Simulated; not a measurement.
# Phonon-limited resistivity of LaCrGe3 (P6_3/mmc)

How good a conductor is LaCrGe3 (P6_3/mmc) when only phonons scatter, and how much computing does the answer need?

Calculated with an electronic-structure code; DFT PBEsol, scalar-relativistic, plane waves, PAW; PAW set soft_1.

**Measured values to reproduce.**

For LaCrGe3 (flux-grown single crystals, average over 9 samples), “Enhancement of the Curie temperature in single crystalline ferromagnetic LaCrGe3 by electron irradiation-induced disorder” (2024, arxiv:2405.04429) gives, by four-probe resistivity: c-axis resistivity at 300 K (current along c, pristine) 141 ± 12 μΩ cm.

## Step 1: The starting structure

It takes space group P6_3/mmc (No. 194, hexagonal). The conventional cell has a = 6.200 Å, b = 6.200 Å, c = 5.766 Å, α = 90.00°, β = 90.00°, γ = 120.00°. Nearest to La lie 12 Ge at 3.11 to 3.25 Å. Nearest to Cr lie 6 Ge at 2.53 Å. Nearest to Ge lie 2 Cr at 2.53 Å and 2 Ge at 2.60 Å and 4 La at 3.11 to 3.25 Å. Farther neighbours are not listed.

## Step 2: Relaxing cell and atoms

Lattice constant and positions set the bands and the force constants, so the cell is relaxed first.

Input file input.yaml:

```yaml
crystal:
  lattice:
    - [6.2004, 0.0, 0.0]
    - [-3.1002, 5.3697039136, 0.0]
    - [0.0, 0.0, 5.766]
  atoms:
    - { symbol: La, position: [0.3333333333, 0.6666666667, 0.75] }
    - { symbol: La, position: [0.6666666667, 0.3333333333, 0.25] }
    - { symbol: Cr, position: [0.0, 0.0, 0.0], spin: 1.66 }
    - { symbol: Cr, position: [0.0, 0.0, 0.5], spin: 1.66 }
    - { symbol: Ge, position: [0.19335, 0.3867, 0.25] }
    - { symbol: Ge, position: [0.80665, 0.19335, 0.75] }
    - { symbol: Ge, position: [0.6133, 0.80665, 0.25] }
    - { symbol: Ge, position: [0.80665, 0.6133, 0.75] }
    - { symbol: Ge, position: [0.19335, 0.80665, 0.25] }
    - { symbol: Ge, position: [0.3867, 0.19335, 0.75] }
kpoints:
  mp_grid: { grid: [6, 6, 4] }
hamiltonian:
  xc: pbesol
  pseudopotentials: { kind: paw, paw: { folder: soft_1 }, xc_functional: pbe }
scf:
  occupations: { method: gaussian, width: 0.1 }
output:
  forces: true
  stress: true
  eigenvalues: true
  populations: true
magnetization:
  spin_polarized: true
relax:
  adjacent_minimum: "off"
  f_tol: 0.005
  max_steps: 80
  cell: { stress_tol: 0.05 }
```

On the command line:

```
$ dft run input.yaml --threads 8 --pin off --max-ram 20480MiB --backend cpu --events-out ev --progress --plain --runs-dir out
```

Numbers of over 12 decimals in the logs are rounded to 6 here.

The program printed:

```text
La: projections on atomic orbitals take those of the free atom [Kr 4d10] 4f0 5s2 5p6 5d1 6s2, of charge +0.00 (hamiltonian.pseudopotentials.projection_atoms); the dataset's partial waves leave at most 1.9e-5 of an orbital's norm unspanned inside its sphere
Engine: dft, aarch64-unknown-linux-gnu
Pseudopotentials: kind: paw
Pseudopotential: La, paw, valence charge 11, recommended cutoff 420 eV (normal), soft_1/La.paw
Pseudopotential: Cr, paw, valence charge 14, recommended cutoff 420 eV (normal), soft_1/Cr.paw
Pseudopotential: Ge, paw, valence charge 14, recommended cutoff 420 eV (normal), soft_1/Ge.paw
Functional definition: PBEsol
  exchange = pbesol_x
  correlation = pbesol_c
Crystal: 10 atoms, lattice volume = 191.975 Å³
Basis set: ecut = 420 eV, 3769 PW (Γ), exchange–correlation on 90×90×80 points (8 copies of the dense FFT grid, shifted against one another)
Bands: 83, of which v1, the nominal top of the filled ones, is band 67 counted from 1 (66 counted from 0)
Symmetry: 24 space group operations
Space group: P63/mmc (ITA 194), of the structure as read, at distance tolerance 5.8e-5 Å
Magnetic group: BNS 194.263 (UNI 1493), of the structure as read, at distance tolerance 5.8e-5 Å
k-points: 21 of 144
Non-local potential: La, projectors of the file, l = 0: 3, l = 1: 2, l = 2: 2, l = 3: 3
Non-local potential: Cr, projectors of the file, l = 0: 3, l = 1: 2, l = 2: 3, l = 3: 1
Non-local potential: Ge, projectors of the file, l = 0: 2, l = 1: 2, l = 2: 3, l = 3: 1
PAW form: soft (Blöchl's): semilocal exchange-correlation on the pseudo side does not see the compensation charge
PAW frozen core: La, regenerated for the run's functional, and the local potential with it (the file was generated under x = pbe(κ = 0.804, μ = 0.219515), c = pbe(β = 0.066725))
PAW frozen core: Cr, regenerated for the run's functional, and the local potential with it (the file was generated under x = pbe(κ = 0.804, μ = 0.219515), c = pbe(β = 0.066725))
PAW frozen core: Ge, regenerated for the run's functional, and the local potential with it (the file was generated under x = pbe(κ = 0.804, μ = 0.219515), c = pbe(β = 0.066725))
PAW one-centre angular grid: La, 590 points (default); XC on 64 Gauss nodes
PAW one-centre angular grid: Cr, 590 points (default); XC on 64 Gauss nodes
PAW one-centre angular grid: Ge, 590 points (default); XC on 64 Gauss nodes
Initial density: superposition of atomic densities (chi_scale 0.1, normalization cell, long waves kept (reshape's long-wave potential 0.00 eV rms))
Starting moments: Σ|m| = 3.32 μB on 2 of 10 sites
Initial wavefunctions: pseudopotential atomic-orbital guess
Functional: x = pbesol(κ = 0.804, μ = 0.123457), c = pbesol(β = 0.046)
SCF iter   1: F=—  HF=-44529.591710 eV  |F-HF|=—  |Δ(HF+E_count)|=         —  Δρ=1.36e-1 (↑1.36e-1 ↓7.35e-2)  dr2=1.44e2  dr2_m=1.84e0  M=1.405 μB ∫|m|=1.557 μB  β_m=0.30  ethr=3.10e-3  ⟨swp⟩=5.8  Hψ=11384  notcnv=0
Mixer restart at iter 1: flushing history
preconditioner: auto → Kerker (q_TF=auto, 2.570 Å⁻¹)  [metal: Δε(μ)=0.015 eV  Ē_g=16.445 eV  σ=0.100 eV  W_gap=0.08  n_scr=58 (ndim 8)  ℏωp=28.6 eV  f_vac=0.000  D(μ)=5.29/eV (n_scr^D=28)]
spin=Collinear: Kerker preconditioning applied to the charge; magnetization (m = ρ↑ − ρ↓) channel mixes plain (no charge-response kernel on spin).
SCF iter   2: F=—  HF=-44546.005342 eV  |F-HF|=—  |Δ(HF+E_count)|=    1.64e1  Δρ=2.04e-2 (↑2.04e-2 ↓1.60e-2)  dr2=2.06e0  dr2_m=9.85e-2  M=2.313 μB ∫|m|=2.783 μB  β_m=0.30  ethr=3.10e-3  ⟨swp⟩=6.4  Hψ=11093  notcnv=0  defer=350
SCF iter   3: F=—  HF=-44546.114246 eV  |F-HF|=—  |Δ(HF+E_count)|=   1.09e-1  Δρ=1.52e-2 (↑1.52e-2 ↓1.16e-2)  dr2=9.26e-1  dr2_m=6.43e-2  M=2.342 μB ∫|m|=2.828 μB  β_m=0.59  ethr=1.54e-3  ⟨swp⟩=2.5  Hψ=4732  notcnv=0  defer=355
SCF iter   4: F=—  HF=-44546.845109 eV  |F-HF|=—  |Δ(HF+E_count)|=   7.31e-1  Δρ=1.27e-2 (↑1.27e-2 ↓6.58e-3)  dr2=6.17e-1  dr2_m=3.40e-2  M=2.418 μB ∫|m|=3.016 μB  β_m=0.60  ethr=6.91e-4  ⟨swp⟩=3.2  Hψ=6625  notcnv=0  defer=358
SCF iter   5: F=—  HF=-44547.247491 eV  |F-HF|=—  |Δ(HF+E_count)|=   4.02e-1  Δρ=7.29e-3 (↑7.29e-3 ↓2.28e-3)  dr2=3.01e-1  dr2_m=1.56e-2  M=2.422 μB ∫|m|=3.158 μB  β_m=0.66  ethr=4.60e-4  ⟨swp⟩=3.8  Hψ=6904  notcnv=0  defer=355
SCF iter   6: F=—  HF=-44547.316131 eV  |F-HF|=—  |Δ(HF+E_count)|=   6.86e-2  Δρ=3.42e-3 (↑3.42e-3 ↓1.72e-3)  dr2=4.44e-2  dr2_m=1.02e-2  M=2.450 μB ∫|m|=3.332 μB  β_m=0.83  ethr=2.25e-4  ⟨swp⟩=3.3  Hψ=5090  notcnv=0  defer=365
SCF iter   7: F=—  HF=-44547.341720 eV  |F-HF|=—  |Δ(HF+E_count)|=         —  Δρ=4.05e-3 (↑3.76e-3 ↓4.05e-3)  dr2=3.85e-3  dr2_m=2.63e-2  M=2.645 μB ∫|m|=3.779 μB  β_m=0.83  ethr=3.31e-5  ⟨swp⟩=3.9  Hψ=6986  notcnv=0  defer=366
Mixer restart at iter 7: flushing history
SCF iter   8: F=—  HF=-44547.339807 eV  |F-HF|=—  |Δ(HF+E_count)|=   1.91e-3  Δρ=1.86e-3 (↑1.83e-3 ↓1.86e-3)  dr2=1.22e-3  dr2_m=5.84e-3  M=2.676 μB ∫|m|=3.882 μB  β_m=0.91  ethr=2.87e-6  ⟨swp⟩=2.5  Hψ=6257  notcnv=0  defer=365
SCF iter   9: F=—  HF=-44547.341838 eV  |F-HF|=—  |Δ(HF+E_count)|=   2.03e-3  Δρ=7.83e-4 (↑7.83e-4 ↓6.56e-4)  dr2=1.05e-3  dr2_m=5.86e-4  M=2.700 μB ∫|m|=3.966 μB  β_m=0.75  ethr=9.07e-7  ⟨swp⟩=3.0  Hψ=6340  notcnv=0  defer=365
SCF iter  10: F=—  HF=-44547.338782 eV  |F-HF|=—  |Δ(HF+E_count)|=   3.06e-3  Δρ=1.60e-4 (↑1.60e-4 ↓6.74e-5)  dr2=5.08e-5  dr2_m=1.60e-5  M=2.707 μB ∫|m|=3.994 μB  β_m=0.87  ethr=7.82e-7  ⟨swp⟩=2.0  Hψ=5892  notcnv=0  defer=365
SCF iter  11: F=—  HF=-44547.338821 eV  |F-HF|=—  |Δ(HF+E_count)|=   3.93e-5  Δρ=5.88e-5 (↑3.47e-5 ↓5.88e-5)  dr2=8.00e-6  dr2_m=7.87e-7  M=2.708 μB ∫|m|=4.005 μB  β_m=0.83  ethr=3.79e-8  ⟨swp⟩=2.5  Hψ=6509  notcnv=0  defer=365
SCF iter  12: F=—  HF=-44547.338822 eV  |F-HF|=—  |Δ(HF+E_count)|=   1.56e-6  Δρ=4.00e-5 (↑4.00e-5 ↓7.78e-6)  dr2=4.82e-6  dr2_m=6.04e-7  M=2.709 μB ∫|m|=4.006 μB  β_m=0.76  ethr=5.97e-9  ⟨swp⟩=2.9  Hψ=6504  notcnv=0  defer=365
SCF iter  13: F=—  HF=-44547.338822 eV  |F-HF|=—  |Δ(HF+E_count)|=   5.58e-7  Δρ=1.02e-5 (↑4.73e-6 ↓1.02e-5)  dr2=6.32e-7  dr2_m=2.58e-8  M=2.709 μB ∫|m|=4.007 μB  β_m=0.77  ethr=3.60e-9  ⟨swp⟩=2.4  Hψ=5500  notcnv=0  defer=365
SCF iter  14: F=—  HF=-44547.338822 eV  |F-HF|=—  |Δ(HF+E_count)|=   9.53e-8  Δρ=7.28e-6 (↑7.28e-6 ↓6.14e-6)  dr2=5.77e-7  dr2_m=1.34e-9  M=2.709 μB ∫|m|=4.007 μB  β_m=0.88  ethr=4.72e-10  ⟨swp⟩=1.9  Hψ=3852  notcnv=0  defer=365
SCF iter  15: F=—  HF=-44547.338822 eV  |F-HF|=—  |Δ(HF+E_count)|=   2.25e-8  Δρ=2.03e-6 (↑2.03e-6 ↓9.43e-7)  dr2=2.38e-8  dr2_m=7.09e-10  M=2.709 μB ∫|m|=4.007 μB  β_m=0.90  ethr=4.31e-10  ⟨swp⟩=2.0  Hψ=4087  notcnv=0  defer=365
[...]
SCF iter   1: F=—  HF=-44547.476450 eV  |F-HF|=—  |Δ(HF+E_count)|=         —  Δρ=2.66e-5 (↑2.66e-5 ↓2.16e-5)  dr2=5.25e-6  dr2_m=4.54e-8  M=2.443 μB ∫|m|=3.499 μB  β_m=0.65  ethr=1.17e-7  ⟨swp⟩=4.0  Hψ=23922  notcnv=0
preconditioner: auto → Kerker (q_TF=auto, 2.486 Å⁻¹)  [metal: Δε(μ)=0.057 eV  Ē_g=17.847 eV  σ=0.100 eV  W_gap=0.31  n_scr=46 (ndim 8)  ℏωp=29.2 eV  f_vac=0.000  D(μ)=3.62/eV (n_scr^D=20)]
spin=Collinear: Kerker preconditioning applied to the charge; magnetization (m = ρ↑ − ρ↓) channel mixes plain (no charge-response kernel on spin).
SCF iter   2: F=—  HF=-44547.476467 eV  |F-HF|=—  |Δ(HF+E_count)|=   1.61e-5  Δρ=1.05e-5 (↑1.03e-5 ↓1.05e-5)  dr2=1.10e-6  dr2_m=4.11e-9  M=2.443 μB ∫|m|=3.499 μB  β_m=0.52  ethr=3.92e-9  ⟨swp⟩=2.0  Hψ=6053  notcnv=0
SCF iter   3: F=—  HF=-44547.476467 eV  |F-HF|=—  |Δ(HF+E_count)|=   2.83e-7  Δρ=4.03e-6 (↑3.50e-6 ↓4.03e-6)  dr2=8.97e-8  dr2_m=1.86e-9  M=2.443 μB ∫|m|=3.499 μB  β_m=0.57  ethr=8.21e-10  ⟨swp⟩=2.0  Hψ=6111  notcnv=0
SCF iter   4: F=—  HF=-44547.476468 eV  |F-HF|=—  |Δ(HF+E_count)|=   7.60e-7  Δρ=3.98e-6 (↑3.14e-6 ↓3.98e-6)  dr2=1.63e-7  dr2_m=4.66e-10  M=2.443 μB ∫|m|=3.499 μB  β_m=0.57  ethr=6.69e-11  ⟨swp⟩=2.0  Hψ=6314  notcnv=0
SCF iter   5: F=—  HF=-44547.476468 eV  |F-HF|=—  |Δ(HF+E_count)|=   7.00e-7  Δρ=2.58e-6 (↑2.54e-6 ↓2.58e-6)  dr2=1.55e-7  dr2_m=1.13e-10  M=2.443 μB ∫|m|=3.499 μB  β_m=0.78  ethr=6.69e-11  ⟨swp⟩=2.4  Hψ=6280  notcnv=0
SCF iter   6: F=—  HF=-44547.476469 eV  |F-HF|=—  |Δ(HF+E_count)|=   3.24e-7  Δρ=2.23e-6 (↑1.39e-6 ↓2.23e-6)  dr2=1.95e-8  dr2_m=4.93e-10  M=2.443 μB ∫|m|=3.499 μB  β_m=0.75  ethr=6.69e-11  ⟨swp⟩=3.0  Hψ=6828  notcnv=0
SCF iter   7: F=—  HF=-44547.476469 eV  |F-HF|=—  |Δ(HF+E_count)|=  6.48e-10  Δρ=1.42e-6 (↑1.42e-6 ↓5.72e-7)  dr2=1.13e-8  dr2_m=3.27e-10  M=2.443 μB ∫|m|=3.499 μB  β_m=0.76  ethr=1.46e-11  ⟨swp⟩=3.0  Hψ=6721  notcnv=0
SCF iter   8: F=—  HF=-44547.476469 eV  |F-HF|=—  |Δ(HF+E_count)|=   2.05e-8  Δρ=6.37e-7 (↑6.37e-7 ↓2.52e-7)  dr2=2.26e-9  dr2_m=6.81e-11  M=2.443 μB ∫|m|=3.499 μB  β_m=0.88  ethr=8.45e-12  ⟨swp⟩=2.1  Hψ=4327  notcnv=0
SCF iter   9: F=—  HF=-44547.476469 eV  |F-HF|=—  |Δ(HF+E_count)|=   3.54e-9  Δρ=5.61e-8 (↑5.61e-8 ↓3.14e-8)  dr2=9.09e-12  dr2_m=2.38e-12  M=2.443 μB ∫|m|=3.499 μB  β_m=0.91  ethr=1.69e-12  ⟨swp⟩=2.8  Hψ=6482  notcnv=0
SCF iter  10: F=—  HF=-44547.476469 eV  |F-HF|=—  |Δ(HF+E_count)|=  2.18e-11  Δρ=2.98e-8 (↑2.98e-8 ↓9.97e-9)  dr2=4.76e-12  dr2_m=1.89e-13  M=2.443 μB ∫|m|=3.499 μB  β_m=0.95  ethr=1.00e-12  ⟨swp⟩=1.0  Hψ=3486  notcnv=0
SCF iter  11: F=-44547.476469 eV  HF=-44547.476469 eV  |F-HF|=1.46e-11  |Δ(HF+E_count)|=  1.46e-11  Δρ=2.02e-8 (↑2.02e-8 ↓1.57e-8)  dr2=4.63e-12  dr2_m=1.02e-14  M=2.443 μB ∫|m|=3.499 μB  ethr=1.00e-12  ⟨swp⟩=3.1  Hψ=10862  notcnv=0
SCF 6 converged in 11 iterations: F = -44547.476469 eV  dr2 = 4.63e-12
relax step   6: F+E_penalty+E_count = -44547.47646865 eV  Δ(F+E_penalty+E_count) = +1.620e-3 eV  max|allowed force component| = 6.974e-4 eV/Å  Δτ_max = 0.0000 Å  P = +0.003 GPa  Ω = 183.746 Å³  stress off target by 6.92e-3 GPa  SCF on the basis re-selected at this cell (its energy is not comparable with the rows above)  (11 SCF iters)
basis re-selected at this cell: Δ(F+E_penalty+E_count) = +1.620e-3 eV, ΔP = +0.001 GPa vs the last step (what re-selecting the basis moved, of the pressure what is left beyond the Pulay correction that the steps carried, after the strain that the cell walked since its last selection, with what the two solves' SCF thresholds leave and, on support functions, any second-order correction that the steps lacked; it is no m [...]
SCF converged after 11 iterations
Magnetization: 2.4435 μB (68.2217 up, 65.7783 down)
Absolute magnetization: 3.4945 μB (∫|ρ↑−ρ↓|, with the PAW one-centre terms)
Spin contamination: 0.1913 ħ² per cell (⟨S²⟩ above its minimum at these occupations)
Per-site moments (μB) at R_I (Å): [(-0.048081, 1.267455), (-0.048081, 1.267455), (1.326728, 1.019941), (1.326728, 1.019941), (-0.026705, 1.019941), (-0.026705, 1.019941), (-0.026705, 1.019941), (-0.026705, 1.019941), (-0.026705, 1.019941), (-0.026705, 1.019941)]
Free energy (F): -44547.476469 eV
Harris-Foulkes:  -44547.476469 eV  (|F-HF|=1.46e-11)
Internal energy: -44547.458346 eV  (E = F + TS)
E sigma→0 (E₀):  -44547.467407 eV
Entropy (-TS):   -0.018123 eV (-1.812 meV/atom)
Fermi energy:    13.885750 eV
--- Per-component energies (eV) ---
  E_band       = -916.815277
  E_kinetic    = 1548.844175
  E_local      = -15830.448712  (includes V_loc(G=0)·N_el)
  E_nonlocal   = 1584.357234
  E_hartree    = 7602.368797
  E_xc         = -948.700753
  E_vxc        = -985.349090  (∫ρ·V_xc dr)
  E_paw        = -24875.725178  (= ΣΔE_a)
  E_vpaw       = -2438.958062  (= ΣTr[D̂ρ^β])
  E_aug_tail   = 0.001748  (compensation charges beyond the density's cutoff)
  E_ewald      = -13634.321356
  E_core_change = 6.165699  (= ΣΔE_core)
  E_smearing   = -0.018123  (= −TS)
  E_closure    = -0.000000  (closes the sum)
  Σ components = -44547.476469   (vs F -44547.476469, Δ=0.00e0)
--- Forces (eV/Å), atoms counted from 1 ---
  atom   1  La     0.00000000    -0.00000000    -0.00000000
  atom   2  La     0.00000000     0.00000000     0.00000000
  atom   3  Cr    -0.00000000    -0.00000000     0.00000000
  atom   4  Cr    -0.00000000     0.00000000    -0.00000000
  atom   5  Ge    -0.00000000     0.00069742     0.00000000
  atom   6  Ge    -0.00060398     0.00034871     0.00000000
  atom   7  Ge    -0.00060398    -0.00034871    -0.00000000
  atom   8  Ge     0.00000000    -0.00069742    -0.00000000
  atom   9  Ge     0.00060398    -0.00034871     0.00000000
  atom  10  Ge     0.00060398     0.00034871     0.00000000
  max |Σ_I F_I| component: 1.16e-17 eV/Å
--- Stress (GPa, compression-positive) ---
        0.006922      -0.000000       0.000000
       -0.000000       0.006922       0.000000
        0.000000       0.000000      -0.005478
  P = ⅓ Tr σ = 0.0028 GPa (0.028 kbar)
--- Band table (eV; the first three rows and the last of 42) ---
  k-point 0 ↑: bands = [... 63 lower, 12.1333, 12.9259, 12.9259, 13.4403, 13.4403, 14.2395, 14.2395, 14.3741, ... 12 higher]
  k-point 1 ↑: bands = [... 63 lower, 12.4159, 13.1679, 13.2428, 13.2428, 13.5522, 13.5522, 14.3927, 14.5265, ... 12 higher]
  k-point 2 ↑: bands = [... 63 lower, 12.2885, 13.4664, 13.4664, 13.5695, 13.5695, 13.5695, 13.5695, 15.3827, ... 12 higher]
  k-point 20 ↓: bands = [... 63 lower, 12.3843, 13.3111, 13.3111, 13.8513, 13.8513, 14.5220, 14.5220, 15.1151, ... 12 higher]
--- Relaxed structure (5 steps of the walk, 5 accepted, 1 SCFs on fresh bases) ---
  F+E_penalty+E_count = -44547.47646865 eV   max|allowed force component| = 6.974e-4 eV/Å   (the final SCF, on the basis selected at the relaxed cell)
  cell:  # Å, volume = 183.7464 Å³
    - [6.123155, 0.0, 0.0]
    - [-3.061578, 5.302808, 0.0]
    - [0.0, 0.0, 5.658974]
  atoms:
    - { symbol: La, position: [0.333333, 0.666667, 0.75] }
    - { symbol: La, position: [0.666667, 0.333333, 0.25] }
    - { symbol: Cr, position: [0, 0, 0] }
    - { symbol: Cr, position: [0, 0, 0.5] }
    - { symbol: Ge, position: [0.191205, 0.382411, 0.25] }
    - { symbol: Ge, position: [0.808795, 0.191205, 0.75] }
    - { symbol: Ge, position: [0.617589, 0.808795, 0.25] }
    - { symbol: Ge, position: [0.808795, 0.617589, 0.75] }
    - { symbol: Ge, position: [0.191205, 0.808795, 0.25] }
    - { symbol: Ge, position: [0.382411, 0.191205, 0.75] }
--- Löwdin populations: 10 sites ---
  site symbol       q [e]    m [muB]
     0     La     10.8492    -0.1031
     1     La     10.8492    -0.1031
     2     Cr     13.7492     1.5068
     3     Cr     13.7492     1.5068
     4     Ge     14.0810    -0.0617
     5     Ge     14.0810    -0.0617
     6     Ge     14.0810    -0.0617
     7     Ge     14.0810    -0.0617
     8     Ge     14.0810    -0.0617
     9     Ge     14.0810    -0.0617
  spilling = 0.002367 (of n_electrons = 134.000000)
```

It took 71 s on 8 threads of Arm Neoverse V1, shared host; peak memory 1.4 GiB; 8.9 min of CPU time.

Relaxation path:

```csv
step,energy less that of the first step (eV),largest force component (eV/Å),pressure (GPa),volume (Å³)
1,0.0000,0.3494,-4.15,191.98
2,-0.1269,0.1610,1.25,181.61
3,-0.1377,0.0621,0.03,183.75
4,-0.1392,0.0187,-0.02,183.79
5,-0.1393,0.0007,0.00,183.75
6*,-0.1376,0.0007,0.00,183.75
```

Relaxation steps marked * repeat the geometry before them on a plane-wave basis chosen anew for their cell, so energy and pressure can jump there.

The run keeps the 24 symmetry operations that it works with, so distortions that break them were not tested.

```csv
"conventional cell, symmetrised",before,after,change
a (Å),6.200,6.123,-1.2 %
b (Å),6.200,6.123,-1.2 %
c (Å),5.766,5.659,-1.9 %
volume (Å³/atom),19.20,18.37,-4.3 %
```

The atoms that moved most (Å, as changes of fractional coordinates times the final cell):

```csv
atom,dx,dy,dz,length
Ge7,0.020,0.011,0.000,0.023
Ge5,0.000,-0.023,0.000,0.023
Ge8,0.000,0.023,0.000,0.023
Ge6,0.020,-0.011,0.000,0.023
Ge10,-0.020,-0.011,0.000,0.023
Ge9,-0.020,0.011,0.000,0.023
```

Numbers from this step:

- magnetization: 2.443 μB
- absolute magnetization: 3.494 μB
- pressure: 0.002789 GPa
- volume per atom: 18.37 Å³/atom
- metallic on mesh: yes
- gap on the k-mesh: 0 eV

The largest force is now 7.0e-4 eV/Å and the largest stress component 0.0069 GPa.

## Step 3: Tight relaxation

Phonons are second derivatives about the minimum, so the remaining forces must be small: the thresholds are tightened.

Input file input.yaml:

```yaml
crystal:
  lattice:
    - [6.1231552721, 0.0, 0.0]
    - [-3.0615776361, 5.302808017, 0.0]
    - [0.0, 0.0, 5.658974448]
  atoms:
    - { symbol: La, position: [0.3333333333, 0.6666666667, 0.75] }
    - { symbol: La, position: [0.6666666667, 0.3333333333, 0.25] }
    - { symbol: Cr, position: [0.0, 0.0, 0.0], spin: 1.46 }
    - { symbol: Cr, position: [0.0, 0.0, 0.5], spin: 1.46 }
    - { symbol: Ge, position: [0.1912053196, 0.3824106392, 0.25] }
    - { symbol: Ge, position: [0.8087946804, 0.1912053196, 0.75] }
    - { symbol: Ge, position: [0.6175893608, 0.8087946804, 0.25] }
    - { symbol: Ge, position: [0.8087946804, 0.6175893608, 0.75] }
    - { symbol: Ge, position: [0.1912053196, 0.8087946804, 0.25] }
    - { symbol: Ge, position: [0.3824106392, 0.1912053196, 0.75] }
kpoints:
  mp_grid: { grid: [6, 6, 6] }
hamiltonian:
  xc: pbesol
  pseudopotentials: { kind: paw, paw: { folder: soft_1 }, xc_functional: pbe }
scf:
  occupations: { method: gaussian, width: 0.15 }
output:
  forces: true
  stress: true
  eigenvalues: true
  populations: true
magnetization:
  spin_polarized: true
relax:
  adjacent_minimum: "off"
  f_tol: 0.001
  max_steps: 60
  cell: { stress_tol: 0.01 }
```

The program printed:

```text
[the first part of the log is left out]
[...]
--- Relaxed structure (4 steps of the walk, 4 accepted, 1 SCFs on fresh bases) ---
[...]
cell:  # Å, volume = 183.7755 Å³
    - [6.126461, 2.8882848444327534e-11, 0.0]
    - [-3.063231, 5.305671, 0.0]
    - [0.0, 0.0, 5.653763]
  atoms:
    - { symbol: La, position: [0.333333, 0.666667, 0.75] }
    - { symbol: La, position: [0.666667, 0.333333, 0.25] }
    - { symbol: Cr, position: [0, 0, 0] }
    - { symbol: Cr, position: [0, 0, 0.5] }
[...]
- { symbol: Ge, position: [0.808886, 0.617771, 0.75] }
    - { symbol: Ge, position: [0.191114, 0.808886, 0.25] }
    - { symbol: Ge, position: [0.382229, 0.191114, 0.75] }
--- Löwdin populations: 10 sites ---
  site symbol       q [e]    m [muB]
     0     La     10.8488    -0.1006
     1     La     10.8488    -0.1006
     2     Cr     13.7502     1.5069
     3     Cr     13.7502     1.5069
     4     Ge     14.0806    -0.0613
     5     Ge     14.0806    -0.0613
     6     Ge     14.0806    -0.0613
     7     Ge     14.0806    -0.0613
     8     Ge     14.0806    -0.0613
     9     Ge     14.0806    -0.0613
  spilling = 0.002374 (of n_electrons = 134.000000)
```

The job ended after 71 s (8 threads; peak memory 1.5 GiB; 8.8 min of CPU time).

Little changed from the start: no atom moved by 0.005 Å and no cell edge by 0.1 %.

This step gave:

```yaml
magnetization: 2.451 μB
absolute_magnetization: 3.485 μB
pressure: 4.66e-4 GPa
volume_per_atom: 18.38 Å³/atom
```

The largest force is now 9.1e-5 eV/Å and the largest stress component 1.0e-3 GPa, small enough for phonons.

(Continued in part 2 of 4.)

[Logs are printed without paths, hosts, clocks, repeated set-up lines and the standing remarks that a program may print on its own settings, such as how far it seeks lower states.]

[Hosts, paths, dates, database ids (printed as entryN), source tags and the programs' standing remarks are cut or masked in the printed files.]
